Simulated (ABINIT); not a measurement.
# LiHF2 (R-3m): G0W0 in ABINIT against the wavefunction cutoff in GW

How does the gap of LiHF2 (R-3m) converge in the wavefunction cutoff in GW?

Calculated with ABINIT 10.8.3; LDA and many-body steps on it, plane waves.

## Step 1: The starting structure

The structure is trigonal, space group R-3m (No. 166). Conventional cell: a = 2.934 Å, b = 2.934 Å, c = 13.100 Å, α = 90.00°, β = 90.00°, γ = 120.00°. Nearest to Li lie 6 F at 1.99 Å. Nearest to H lie 2 F at 1.14 Å. F has 1 H at 1.14 Å and 3 Li at 1.99 Å nearest. Farther neighbours and most contacts between anions are not listed.

The cell and positions are those that the Materials Project relaxed with its own functionals (PBE, PBE+U or r2SCAN), kept fixed.

## Step 2: Screening, 4×4×4 mesh, 22 bands, screening to 106.1 eV

This step: ABINIT 10.8.3; RPA screening on LDA, plane waves, norm-conserving pseudopotentials.

The RPA dielectric matrix is built and inverted for each q.

Input file run.abi:

```
acell 3*1.0 Angstrom
rprim 
  1.466983587415 0.846963369091 4.366688724100
  -1.466983587415 0.846963369091 4.366688724100
  0.000000000000 -1.693926738182 4.366688724100
ntypat 3
znucl 3 1 9
natom 4
typat 1 2 3 3
xred 
  0.000000000000 0.000000000000 0.000000000000
  0.500000000000 0.500000000000 0.500000000000
  0.413301880000 0.413301880000 0.413301880000
  0.586698120000 0.586698120000 0.586698120000
pp_dirpath "pseudos"
pseudos "Li.upf, H.upf, F.upf"
ecut 36
ngkpt 4 4 4
nshiftk 1
shiftk 0 0 0
kptopt 1
chksymbreak 0
istwfk *1
occopt 1
irdwfk 1
optdriver 3
nband 22
ecuteps 3.9
inclvkb 2
awtr 1
symchi 1
ecutwfn 10.8
indata_prefix "in"
outdata_prefix "out"
tmpdata_prefix "tmp"
```

On the command line:

```bash
> OMP_NUM_THREADS=1 mpirun -n 4 abinit run.abi > log
```

Output:

```text
.Version 10.8.3 of ABINIT. v10.8.2 released Aug 2026.

 Symmetries : space group R-3 m (#166); Bravais hR (rhombohedral)
[... echo of the input left out ...]
== DATASET  1 ==================================================================
-   mpi_nproc: 4, omp_nthreads: 1 (-1 if OMP is not activated)

--- !DatasetInfo
iteration_state: {dtset: 1, }
dimensions: {natom: 4, nkpt: 13, mband: 22, nsppol: 1, nspinor: 1, nspden: 1, mpw: 382, }
cutoff_energies: {ecut:  10.8, pawecutdg:  -1.0, }
electrons: {nelect:   1.80000000E+01, charge:   0.00000000E+00, occopt:   1.00000000E+00, tsmear:   1.00000000E-02, }

 SCREENING: Calculation of the susceptibility and dielectric matrices

 Based on a program developped by R.W. Godby, V. Olevano, G. Onida, and L. Reining.
 Incorporated in ABINIT by V. Olevano, G.-M. Rignanese, and M. Torrent.
.Using double precision arithmetic ; gwpc =  8

[... cell and pseudopotentials left out ...]
--------------------------------------------------------------------------------

 ==== K-mesh for the wavefunctions ====
 Number of points in the irreducible wedge :    13
[... list of points left out ...]
 Together with 12 symmetry operations and time-reversal symmetry
 yields    64 points in the full Brillouin Zone.

 ==== Q-mesh for the screening function ====
 Number of points in the irreducible wedge :    13
[... list of points left out ...]
 Together with 12 symmetry operations and time-reversal symmetry
 yields    64 points in the full Brillouin Zone.

 setmesh: FFT mesh size selected  =    24x   24x   24
          total number of points  =        13824

 vcoul_init : cutoff-mode = AUXILIARY_FUNCTION
 q-points for optical limit:   1
     1)      0.000010    0.000020    0.000030

- screening: taking advantage of time-reversal symmetry
- Maximum band index for partially occupied states nbvw = 9
- Remaining bands to be divided among processors   nbcw = 13
- Number of bands treated by each node ~3

 Number of electrons calculated from density =   17.6670; Expected =   18.0000
 average of density, n =  0.080422
 r_s =    1.4372
 omega_plasma =   27.3553 [eV]

 calculating chi0 at frequencies [eV] :
  1    0.000000E+00    0.000000E+00
  2    0.000000E+00    2.735535E+01

--------------------------------------------------------------------------------
  q-point number  1        q = ( 0.000000, 0.000000, 0.000000) [r.l.u.]
--------------------------------------------------------------------------------
[... chi0 elements left out ...]
 For q-point:  0.000010 0.000020 0.000030
  dielectric constant =   1.9462
  dielectric constant without local fields =   2.0067

  Average fulfillment of the sum rule on Im[epsilon] for q-point    1 :     21.98  [%]
[... wings left out ...]
  q-point number  2        q = ( 0.250000, 0.000000, 0.000000) [r.l.u.]
--------------------------------------------------------------------------------
[... chi0 elements left out ...]
  Average fulfillment of the sum rule on Im[epsilon] for q-point    2 :     31.74  [%]

 [... 11 further q-points ...]
```

It took 4.7 s on 4 MPI ranks of Arm Neoverse V2, shared host; peak memory 0.39 GiB; 18 s of CPU time.

Numbers from this step:

* ε∞ with local fields, on this mesh, along the program's q direction: 1.946
* the same without local fields: 2.007
* plasma frequency: 27.36 eV
* plane waves in the screening matrix: 85

Local fields lower ε∞ by 3 %.

## Step 3: 10.8 Ha

This step: G0W0 on LDA, plane waves, norm-conserving pseudopotentials.

run.abi: that of step 2 with these lines changed.

```diff
@@ -25,8 +25,17 @@
 irdwfk 1
-optdriver 3
+optdriver 4
 nband 22
+gwcalctyp 0
+ecutsigx 10.8
+symsigma 1
+nkptgw 2
+kptgw 
+  0.5000000000 0.5000000000 0.5000000000
+  0.0000000000 0.0000000000 0.0000000000
+bdgw 
+  8 11
+  8 11
 ecuteps 3.9
-inclvkb 2
-awtr 1
-symchi 1
+irdscr 1
+ppmodel 1
 ecutwfn 10.8
```

Output:

```text
.Version 10.8.3 of ABINIT. v10.8.2 released Aug 2026.

 Symmetries : space group R-3 m (#166); Bravais hR (rhombohedral)
[... echo of the input left out ...]
== DATASET  1 ==================================================================
-   mpi_nproc: 4, omp_nthreads: 1 (-1 if OMP is not activated)

--- !DatasetInfo
iteration_state: {dtset: 1, }
dimensions: {natom: 4, nkpt: 13, mband: 22, nsppol: 1, nspinor: 1, nspden: 1, mpw: 382, }
cutoff_energies: {ecut:  10.8, pawecutdg:  -1.0, }
electrons: {nelect:   1.80000000E+01, charge:   0.00000000E+00, occopt:   1.00000000E+00, tsmear:   1.00000000E-02, }

 SIGMA: Calculation of the GW corrections

 Based on a program developped by R.W. Godby, V. Olevano, G. Onida, and L. Reining.
 Incorporated in ABINIT by V. Olevano, G.-M. Rignanese, and M. Torrent.
.Using double precision arithmetic ; gwpc =  8

[... cell and pseudopotentials left out ...]
--------------------------------------------------------------------------------

 ==== K-mesh for the wavefunctions ====
 Number of points in the irreducible wedge :    13
[... list of points left out ...]
 Together with 12 symmetry operations and time-reversal symmetry
 yields    64 points in the full Brillouin Zone.

 ==== Q-mesh for screening function ====
 Number of points in the irreducible wedge :    13
[... list of points left out ...]
 Together with 12 symmetry operations and time-reversal symmetry
 yields    64 points in the full Brillouin Zone.

 vcoul_init : cutoff-mode = AUXILIARY_FUNCTION
 q-points for optical limit:   1
     1)      0.000010    0.000020    0.000030
 setmesh: FFT mesh size selected  =    25x   25x   25
          total number of points  =        15625

 Number of electrons calculated from density =   17.6670; Expected =   18.0000
 average of density, n =  0.080422
 r_s =    1.4372
 omega_plasma =   27.3553 [eV]

 === KS Band Gaps ===
  >>>> For spin  1
   Minimum direct gap =   8.3056 [eV], located at k-point      :   0.0000  0.0000  0.0000
   Fundamental gap    =   8.1022 [eV], Top of valence bands at :   0.5000  0.5000  0.5000
                                       Bottom of conduction at :   0.0000  0.0000  0.0000
 SIGMA fundamental parameters:
 PLASMON POLE MODEL  1
 number of plane-waves for SigmaX                  367
 number of plane-waves for SigmaC and W             85
 number of plane-waves for wavefunctions           367
 number of bands                                    22
 number of independent spin polarizations            1
 number of spinorial components                      1
 number of k-points in IBZ                          13
 number of q-points in IBZ                          13
 number of symmetry operations                      12
 number of k-points in BZ                           64
 number of q-points in BZ                           64
 number of frequencies for dSigma/dE                 9
 frequency step for dSigma/dE [eV]                0.25
 number of omega for Sigma on real axis              0
 max omega for Sigma on real axis  [eV]           0.00
 zcut for avoiding poles [eV]                     0.10

 EPSILON^-1 parameters (SCR file):
 dimension of the eps^-1 matrix on file             85
 dimension of the eps^-1 matrix used                85
 number of plane-waves for wavefunctions           367
 number of bands                                    22
 number of q-points in IBZ                          13
 number of frequencies                               2
 number of real frequencies                          1
 number of imag frequencies                          1

 matrix elements of self-energy operator (all in [eV])

 Perturbative Calculation

--- !SelfEnergy_ee
iteration_state: {dtset: 1, }
kpoint     : [   0.500,    0.500,    0.500, ]
spin       : 1
KS_gap     :    8.980
QP_gap     :   13.809
Delta_QP_KS:    4.829
data: !SigmaeeData |
     Band     E0 <VxcDFT>   SigX SigC(E0)      Z dSigC/dE  Sig(E)    E-E0       E
        8  -2.764 -21.004 -27.630   4.237   0.849  -0.178 -23.032  -2.028  -4.792
        9  -2.764 -21.004 -27.630   4.237   0.849  -0.178 -23.032  -2.028  -4.792
       10   6.216 -10.156  -4.786  -2.265   0.902  -0.109  -7.355   2.801   9.017
       11   9.482 -11.809  -5.762  -2.418   0.894  -0.118  -8.565   3.244  12.726

--- !SelfEnergy_ee
iteration_state: {dtset: 1, }
kpoint     : [   0.000,    0.000,    0.000, ]
spin       : 1
KS_gap     :    8.306
QP_gap     :   13.044
Delta_QP_KS:    4.739
data: !SigmaeeData |
     Band     E0 <VxcDFT>   SigX SigC(E0)      Z dSigC/dE  Sig(E)    E-E0       E
        8  -2.967 -21.001 -27.685   4.270   0.847  -0.180 -23.046  -2.046  -5.013
        9  -2.967 -21.001 -27.685   4.270   0.847  -0.180 -23.046  -2.046  -5.013
       10   5.338 -10.735  -5.487  -2.261   0.902  -0.109  -8.042   2.693   8.031
       11  10.038  -9.528  -3.597  -2.473   0.903  -0.107  -6.404   3.124  13.162

== END DATASET(S) ==============================================================
================================================================================

 -outvars: echo values of variables after computation  --------
           etotal      0.0000000000E+00
            nband          22
             nkpt          13
          spgroup         166
 [... the other variables as echoed above ...]

 Calculation completed.
```

Elapsed: 1.9 s, on 4 MPI ranks; peak memory 0.09 GiB.

This step gave:

```yaml
g0w0_gap_on_the_points_computed: 12.82 eV
starting_gap_on_the_mesh: 8.102 eV
k_of_the_valence_top: 0.5, 0.5, 0.5
k_of_the_conduction_bottom: 0, 0, 0
z_at_the_valence_top: 0.849
z_at_the_conduction_bottom: 0.902
least_direct_g0w0_gap_on_the_computed_points: 13.04 eV
```

## Step 4: Screening, 4×4×4 mesh, 22 bands, screening to 106.1 eV

This step: RPA screening on LDA, plane waves, norm-conserving pseudopotentials.

run.abi: that of step 3 with these lines changed.

```diff
@@ -25,18 +25,9 @@
 irdwfk 1
-optdriver 4
+optdriver 3
 nband 22
-gwcalctyp 0
-ecutsigx 10.8
-symsigma 1
-nkptgw 2
-kptgw 
-  0.5000000000 0.5000000000 0.5000000000
-  0.0000000000 0.0000000000 0.0000000000
-bdgw 
-  8 11
-  8 11
 ecuteps 3.9
-irdscr 1
-ppmodel 1
-ecutwfn 10.8
+inclvkb 2
+awtr 1
+symchi 1
+ecutwfn 18
 indata_prefix "in"
```

Output:

```text
.Version 10.8.3 of ABINIT. v10.8.2 released Aug 2026.

 Symmetries : space group R-3 m (#166); Bravais hR (rhombohedral)
[... echo of the input left out ...]
== DATASET  1 ==================================================================
-   mpi_nproc: 4, omp_nthreads: 1 (-1 if OMP is not activated)

--- !DatasetInfo
iteration_state: {dtset: 1, }
dimensions: {natom: 4, nkpt: 13, mband: 22, nsppol: 1, nspinor: 1, nspden: 1, mpw: 813, }
cutoff_energies: {ecut:  18.0, pawecutdg:  -1.0, }
electrons: {nelect:   1.80000000E+01, charge:   0.00000000E+00, occopt:   1.00000000E+00, tsmear:   1.00000000E-02, }

 SCREENING: Calculation of the susceptibility and dielectric matrices

 Based on a program developped by R.W. Godby, V. Olevano, G. Onida, and L. Reining.
 Incorporated in ABINIT by V. Olevano, G.-M. Rignanese, and M. Torrent.
.Using double precision arithmetic ; gwpc =  8

[... cell and pseudopotentials left out ...]
--------------------------------------------------------------------------------

 ==== K-mesh for the wavefunctions ====
 Number of points in the irreducible wedge :    13
[... list of points left out ...]
 Together with 12 symmetry operations and time-reversal symmetry
 yields    64 points in the full Brillouin Zone.

 ==== Q-mesh for the screening function ====
 Number of points in the irreducible wedge :    13
[... list of points left out ...]
 Together with 12 symmetry operations and time-reversal symmetry
 yields    64 points in the full Brillouin Zone.

 setmesh: FFT mesh size selected  =    25x   25x   25
          total number of points  =        15625

 vcoul_init : cutoff-mode = AUXILIARY_FUNCTION
 q-points for optical limit:   1
     1)      0.000010    0.000020    0.000030

- screening: taking advantage of time-reversal symmetry
- Maximum band index for partially occupied states nbvw = 9
- Remaining bands to be divided among processors   nbcw = 13
- Number of bands treated by each node ~3

 Number of electrons calculated from density =   17.9604; Expected =   18.0000
 average of density, n =  0.081757
 r_s =    1.4293
 omega_plasma =   27.5816 [eV]

 calculating chi0 at frequencies [eV] :
  1    0.000000E+00    0.000000E+00
  2    0.000000E+00    2.758156E+01

--------------------------------------------------------------------------------
  q-point number  1        q = ( 0.000000, 0.000000, 0.000000) [r.l.u.]
--------------------------------------------------------------------------------
[... chi0 elements left out ...]
 For q-point:  0.000010 0.000020 0.000030
  dielectric constant =   1.8841
  dielectric constant without local fields =   1.9433

  Average fulfillment of the sum rule on Im[epsilon] for q-point    1 :     22.52  [%]
[... wings left out ...]
  q-point number  2        q = ( 0.250000, 0.000000, 0.000000) [r.l.u.]
--------------------------------------------------------------------------------
[... chi0 elements left out ...]
  Average fulfillment of the sum rule on Im[epsilon] for q-point    2 :     31.98  [%]

 [... 11 further q-points ...]
```

Wall time 4.2 s (4 MPI ranks); peak memory 0.42 GiB; 16 s of CPU time.

This step gave:

```
ε∞ with local fields, on this mesh, along the program's q direction : 1.884
the same without local fields                                       : 1.943
plasma frequency                                                    : 27.58 eV
plane waves in the screening matrix                                 : 85
```

## Step 5: 18 Ha

The self-energy is evaluated for the states that the input lists, and the levels follow from it, in one-shot runs by the linearised quasiparticle equation.

This step: G0W0 on LDA, plane waves, norm-conserving pseudopotentials.

run.abi: that of step 4 with these lines changed.

```diff
@@ -25,8 +25,17 @@
 irdwfk 1
-optdriver 3
+optdriver 4
 nband 22
+gwcalctyp 0
+ecutsigx 18
+symsigma 1
+nkptgw 2
+kptgw 
+  0.5000000000 0.5000000000 0.5000000000
+  0.0000000000 0.0000000000 0.0000000000
+bdgw 
+  8 11
+  8 11
 ecuteps 3.9
-inclvkb 2
-awtr 1
-symchi 1
+irdscr 1
+ppmodel 1
 ecutwfn 18
```

Output:

```text
.Version 10.8.3 of ABINIT. v10.8.2 released Aug 2026.

 Symmetries : space group R-3 m (#166); Bravais hR (rhombohedral)
[... echo of the input left out ...]
== DATASET  1 ==================================================================
-   mpi_nproc: 4, omp_nthreads: 1 (-1 if OMP is not activated)

--- !DatasetInfo
iteration_state: {dtset: 1, }
dimensions: {natom: 4, nkpt: 13, mband: 22, nsppol: 1, nspinor: 1, nspden: 1, mpw: 813, }
cutoff_energies: {ecut:  18.0, pawecutdg:  -1.0, }
electrons: {nelect:   1.80000000E+01, charge:   0.00000000E+00, occopt:   1.00000000E+00, tsmear:   1.00000000E-02, }

 SIGMA: Calculation of the GW corrections

 Based on a program developped by R.W. Godby, V. Olevano, G. Onida, and L. Reining.
 Incorporated in ABINIT by V. Olevano, G.-M. Rignanese, and M. Torrent.
.Using double precision arithmetic ; gwpc =  8

[... cell and pseudopotentials left out ...]
--------------------------------------------------------------------------------

 ==== K-mesh for the wavefunctions ====
 Number of points in the irreducible wedge :    13
[... list of points left out ...]
 Together with 12 symmetry operations and time-reversal symmetry
 yields    64 points in the full Brillouin Zone.

 ==== Q-mesh for screening function ====
 Number of points in the irreducible wedge :    13
[... list of points left out ...]
 Together with 12 symmetry operations and time-reversal symmetry
 yields    64 points in the full Brillouin Zone.

 vcoul_init : cutoff-mode = AUXILIARY_FUNCTION
 q-points for optical limit:   1
     1)      0.000010    0.000020    0.000030
 setmesh: FFT mesh size selected  =    36x   36x   36
          total number of points  =        46656

 Number of electrons calculated from density =   17.9604; Expected =   18.0000
[...]
number of omega for Sigma on real axis              0
 max omega for Sigma on real axis  [eV]           0.00
 zcut for avoiding poles [eV]                     0.10

 EPSILON^-1 parameters (SCR file):
 dimension of the eps^-1 matrix on file             85
 dimension of the eps^-1 matrix used                85
 number of plane-waves for wavefunctions           813
 number of bands                                    22
 number of q-points in IBZ                          13
 number of frequencies                               2
 number of real frequencies                          1
 number of imag frequencies                          1

 matrix elements of self-energy operator (all in [eV])

 Perturbative Calculation

--- !SelfEnergy_ee
iteration_state: {dtset: 1, }
kpoint     : [   0.500,    0.500,    0.500, ]
spin       : 1
KS_gap     :    8.980
QP_gap     :   14.090
Delta_QP_KS:    5.110
data: !SigmaeeData |
     Band     E0 <VxcDFT>   SigX SigC(E0)      Z dSigC/dE  Sig(E)    E-E0       E
        8  -2.764 -22.635 -30.455   4.875   0.833  -0.201 -25.088  -2.452  -5.216
        9  -2.764 -22.635 -30.455   4.875   0.833  -0.201 -25.088  -2.452  -5.216
       10   6.216 -10.446  -5.255  -2.240   0.900  -0.111  -7.789   2.658   8.874
[...]
--- !SelfEnergy_ee
iteration_state: {dtset: 1, }
kpoint     : [   0.000,    0.000,    0.000, ]
spin       : 1
KS_gap     :    8.306
QP_gap     :   13.326
Delta_QP_KS:    5.021
data: !SigmaeeData |
     Band     E0 <VxcDFT>   SigX SigC(E0)      Z dSigC/dE  Sig(E)    E-E0       E
[...]
10   5.338 -11.022  -5.974  -2.239   0.901  -0.110  -8.491   2.531   7.869
       11  10.038  -9.582  -3.760  -2.463   0.904  -0.107  -6.547   3.035  13.073

== END DATASET(S) ==============================================================
================================================================================

 -outvars: echo values of variables after computation  --------
           etotal      0.0000000000E+00
            nband          22
             nkpt          13
          spgroup         166
 [... the other variables as echoed above ...]

 Calculation completed.
```

Run time: 2 s. Hardware: 4 MPI ranks; peak memory 0.12 GiB.

Numbers from this step:

```yaml
g0w0_gap_on_the_points_computed: 13.09 eV
starting_gap_on_the_mesh: 8.102 eV
k_of_the_valence_top: 0.5, 0.5, 0.5
k_of_the_conduction_bottom: 0, 0, 0
z_at_the_valence_top: 0.833
z_at_the_conduction_bottom: 0.901
least_direct_g0w0_gap_on_the_computed_points: 13.33 eV
```

The gap on the mesh goes from 8.10 eV to 13.09 eV, a correction of +4.98 eV.

(Continued in part 2 of 2.)

[Paths, hosts, dates, memory and timing lines, banners, echoed tables and standing remarks are left out of the program output.]

[Logs are printed without paths, hosts, clocks, repeated set-up lines and the standing remarks that a program may print on its own settings, such as how far it seeks lower states.]

[Runs of the session that timed out or met a known fault of the program may be left out.]

[Hosts, paths, dates, database ids (printed as entryN), source tags and the programs' standing remarks are cut or masked in the printed files.]

[G0W0 gaps are taken among the corrected bands and points alone; a level outside them can change the order at an edge.]

[Where the unnamed code stands beside ABINIT at settings called matched, ABINIT's density can come from a denser mesh and the files from another edition; pairs whose starting gaps differed by over 0.03 eV were left out, so agreement reads better than it is.]
